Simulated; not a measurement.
# Charge state 0 of V_S in Li2S (Fm-3m)

How does the lattice of Li2S (Fm-3m) respond to V_S at charge 0, and which states lie at the filling edge? The model is a cell of 384 host atoms with 1 S taken out.

Main program and level: unnamed code; plane-wave PAW DFT, r2SCAN; relaxation and single points of a defect supercell.

Most raw output is cut from this account.

## 1. Starting point

The cell holds 383 atoms: 256 Li and 127 S. Its edges and angles: a = 19.713 Å, b = 19.713 Å, c = 19.713 Å, α = 109.5°, β = 109.5°, γ = 109.5°. It derives from Li2S (space group Fm-3m). Nearest the centre at fractional (0.500, 0.500, 0.500): Li16 at 2.46 Å, Li260 at 2.46 Å, Li173 at 2.46 Å, Li358 at 2.46 Å, Li338 at 2.46 Å, Li337 at 2.46 Å, Li305 at 2.46 Å, Li341 at 2.46 Å.

Known beforehand: the electronic dielectric constant, 3.95, and the static one, 7.68, computed on the host (DFPT, PBEsol).

The cell's shortest repeat is 19.7 Å.

## 2. The atoms on their starting sites, r2SCAN

A self-consistent run at fixed geometry supplies the density and the potential.

Contents of q0.ideal/input.yaml:

```yaml
crystal:
  lattice:
    - [-5.69054241, 5.69054241, 5.69054241]
    - [5.69054241, -5.69054241, 5.69054241]
    - [5.69054241, 5.69054241, -5.69054241]
  atoms:
    - { symbol: Li, position: [0.0, 0.0, 0.25] }
    - { symbol: Li, position: [0.0, 0.25, 0.0] }
    - { symbol: Li, position: [0.0, 0.5, 0.75] }
    - { symbol: Li, position: [0.0, 0.75, 0.5] }
    - { symbol: Li, position: [0.25, 0.0, 0.0] }
    - { symbol: Li, position: [0.25, 0.25, 0.75] }
    - { symbol: Li, position: [0.25, 0.5, 0.5] }
    - { symbol: Li, position: [0.25, 0.75, 0.25] }
[... 36 atom lines left out ...]
    - { symbol: S, position: [0.75, 0.0, 0.25] }
    - { symbol: S, position: [0.75, 0.25, 0.0] }
    - { symbol: S, position: [0.75, 0.5, 0.75] }
    - { symbol: S, position: [0.75, 0.75, 0.5] }
  supercell: [2, 2, 2]
  defects: [{ vacancy: 368 }]
basis:
  ecutwfc: 500
  xc_grid: 2
hamiltonian:
  xc: r2scan
kpoints:
  mp_grid: { grid: [1, 1, 1] }
scf:
  occupations: { method: fermi_dirac, width: 0.01 }
  max_iter: 80
output:
  forces: true
  charged_corrections:
    epsilon: 3.95
    static_epsilon: 7.68
    defect_position: [0.5, 0.5, 0.5]
  eigenvalues: true
checkpoint:
  write: "../q0.ideal.run"
  compress: false
  write_wavefunctions: false
  write_every: 100000
```

Launch:

```console
$ dft run input.yaml --threads 32 --pin off --max-ram 84787MiB --backend cuda --events-out ev --progress --plain --runs-dir out --max-vram 78GiB
```

Elapsed: 5.4 s, on 1 × NVIDIA GB200 with 32 threads of Arm Neoverse V2, shared host; peak memory 2.3 GiB.

## 3. Geometry

Random displacements of about 0.05 Å break the site symmetry at the start, so that the relaxation can reach a distorted minimum if there is one.

q0.relax/input.yaml, as its differences from q0.ideal/input.yaml of step 2:

```diff
@@ -64,3 +64,3 @@
 scf:
-  occupations: { method: fermi_dirac, width: 0.01 }
+  occupations: { method: fixed }
   max_iter: 80
@@ -72,7 +72,10 @@
     defect_position: [0.5, 0.5, 0.5]
-  eigenvalues: true
+relax:
+  f_tol: 0.02
+  max_steps: 60
+  random_displacement: { amplitude: 0.05, seed: 17 }
 checkpoint:
-  write: "../q0.ideal.run"
+  write: "../q0.relax.run"
   compress: false
-  write_wavefunctions: false
+  write_wavefunctions: true
   write_every: 100000
```

Run time: 18 s. Hardware: 1 × NVIDIA GB200 with 32 threads; peak memory 6.7 GiB.

The steps of the relaxation:

| step | energy less that of the first step (eV) | largest force component (eV/Å) |
| --- | --- | --- |
| 1 | 0.0000 | 0.4809 |
| 2 | -1.6319 | 0.1659 |
| 3 | -2.0414 | 0.0062 |
| 4 | -2.0414 | 0.0062 |

The atoms that moved most (Å, from the sites as typed, ahead of the random displacement, the mean shift of all atoms taken out):

| atom | dx | dy | dz | length |
| --- | --- | --- | --- | --- |
| Li260 | -0.007 | 0.010 | -0.007 | 0.014 |
| S48 | 0.006 | 0.008 | -0.001 | 0.010 |
| S189 | -0.005 | 0.000 | 0.007 | 0.009 |
| S322 | 0.000 | 0.006 | -0.006 | 0.009 |
| Li358 | 0.004 | 0.005 | 0.006 | 0.008 |
| S190 | -0.006 | 0.006 | 0.000 | 0.008 |
| S325 | 0.005 | 0.001 | -0.005 | 0.007 |
| S44 | 0.000 | 0.005 | 0.005 | 0.007 |

The largest force component ends at 0.0062 eV/Å, within the tolerance of 0.02 eV/Å. The energy fell by 2.04 eV, counted from the randomly displaced start.

The atoms nearest to the centre after the run:

| atom | distance (Å) |
| --- | --- |
| Li338 | 2.467 |
| Li16 | 2.468 |
| Li341 | 2.468 |
| Li305 | 2.468 |
| Li337 | 2.469 |
| Li173 | 2.471 |
| Li358 | 2.471 |
| Li260 | 2.478 |

## 4. Single point

The energy is taken again at one point at (¼, ¼, ¼), on the same structure. This run also reports how far each state near the gap is spread.

The sampling is now one point at (¼, ¼, ¼).

Contents of q0.quarter/input.yaml:

```yaml
crystal:
  checkpoint: "../q0.relax.run"
  host: checkpoint
basis:
  ecutwfc: 500
  xc_grid: 2
hamiltonian:
  xc: r2scan
kpoints:
  mp_grid: { grid: [1, 1, 1], shift: [0.25, 0.25, 0.25] }
scf:
  occupations: { method: fermi_dirac, width: 0.01 }
  max_iter: 80
output:
  forces: true
  charged_corrections:
    epsilon: 3.95
    static_epsilon: 7.68
    defect_position: [0.5, 0.5, 0.5]
  eigenvalues: true
  eigenstates: { localisation: true }
checkpoint:
  read: "../q0.relax.run"
  write: "../q0.quarter.run"
  compress: false
  write_wavefunctions: false
  write_every: 100000
```

Wall time 22 s (1 × NVIDIA GB200 with 32 threads); peak memory 6 GiB; 4.8 min of CPU time.

Under r2SCAN at one point at (¼, ¼, ¼) the largest force component on this structure is 0.01 eV/Å.

From eigenstates.tsv, first k-point; energies on the run's zero. The participation number counts the atoms that a state is spread over, of 383; bands count from 0.

| spin | band | energy (eV) | occupation | participation | largest share on | share |
| --- | --- | --- | --- | --- | --- | --- |
| both | 759 | 1.974 | 2.00 | 150.3 | S129 | 0.01 |
| both | 760 | 1.974 | 2.00 | 154.9 | S188 | 0.01 |
| both | 761 | 1.974 | 2.00 | 157.9 | S240 | 0.01 |
| both | 762 | 1.975 | 2.00 | 149.7 | S136 | 0.01 |
| both | 763 | 1.975 | 2.00 | 153.7 | S184 | 0.01 |
| both | 764 | 4.353 | 2.00 | 11.8 | Li16 | 0.10 |
| both | 765 | 6.393 | 0.00 | 302.9 | Li338 | 0.01 |
| both | 766 | 6.394 | 0.00 | 290.4 | Li16 | 0.01 |
| both | 767 | 6.394 | 0.00 | 265.9 | Li305 | 0.01 |
| both | 768 | 6.437 | 0.00 | 311.6 | Li202 | 0.01 |
| both | 769 | 6.437 | 0.00 | 277.1 | Li171 | 0.01 |

Under r2SCAN at one point at (¼, ¼, ¼), the highest filled state is spread over 12 of 383 atoms, and the lowest empty one, 2.04 eV above it, is spread over 303 of 383 atoms.

## 5. Single point

Defect states can disperse in a cell of this size, so the energy is taken again at a 2×2×2 shifted mesh, on the relaxed structure.

The sampling is now a 2×2×2 shifted mesh.

Contents of q0.mesh/input.yaml:

```yaml
crystal:
  checkpoint: "../q0.relax.run"
  host: checkpoint
basis:
  ecutwfc: 500
  xc_grid: 2
hamiltonian:
  xc: r2scan
kpoints:
  mp_grid: { grid: [2, 2, 2], shift: [0.5, 0.5, 0.5] }
scf:
  occupations: { method: fermi_dirac, width: 0.01 }
  max_iter: 80
output:
  forces: true
  charged_corrections:
    epsilon: 3.95
    static_epsilon: 7.68
    defect_position: [0.5, 0.5, 0.5]
  eigenvalues: true
checkpoint:
  read: "../q0.relax.run"
  write: "../q0.mesh.run"
  compress: false
  write_wavefunctions: false
  write_every: 100000
```

Wall time 53 s (1 × NVIDIA GB200 with 32 threads); peak memory 2.9 GiB; 63 s of CPU time.

Under r2SCAN at a 2×2×2 shifted mesh the largest force component on this structure is 0.01 eV/Å. Filled and empty levels lie 1.72 eV apart.

## 6. Results

| Item | Value |
| --- | --- |
| charge | 0 |
| total moment | none, the run has no spin polarisation |
| energy gained in the first finished relaxation of this state as set up | 2.04 eV, from the randomly displaced start |
| largest displacement from the ideal sites | 0.01 Å |
| atoms nearest to the centre | Li 2.47, Li 2.47, Li 2.47, Li 2.47, Li 2.47, Li 2.47, Li 2.47, Li 2.48 Å |
| highest filled state at the first k-point | spread over 12 of 383 atoms |
| lowest empty state at the first k-point | 2.04 eV above it, spread over 303 of 383 atoms |

What this shows: At charge 0 the cell relaxes by 2.04 eV from its start (a figure that depends in part on that start) in its first finished relaxation; after the last one (r2SCAN) atoms stand up to 0.01 Å from the ideal sites; at the first k-point the highest filled state is spread over 12 of 383 atoms and the lowest empty one lies 2.04 eV above it. place-levels (r2SCAN) holds charge 0 at 0 μB, and puts (+1/0) at 2.41 eV above the valence top, with a gap of 3.87 eV. Counted from the ideal sites, the relaxation gains 0.00 eV. Under r2SCAN, the energy fell by 2.041 eV from the randomly displaced start; against the sites as typed, Li260 ends farthest off, by 0.01 Å, once the mean shift is taken out. What this leaves open: r2SCAN makes the gap too small and tends to spread out bound carriers.

[Logs are printed without paths, hosts, clocks, repeated set-up lines and the standing remarks that a program may print on its own settings, such as how far it seeks lower states.]

[Hosts, paths, dates, database ids (printed as entryN), source tags and the programs' standing remarks are cut or masked in the printed files.]

[A defect's name tells the site on which it was built; relaxed atoms can leave that site.]

[For some hosts the program warned that the k-mesh of the response run may be too coarse for force constants and the static dielectric constant; such warnings are not shown here.]
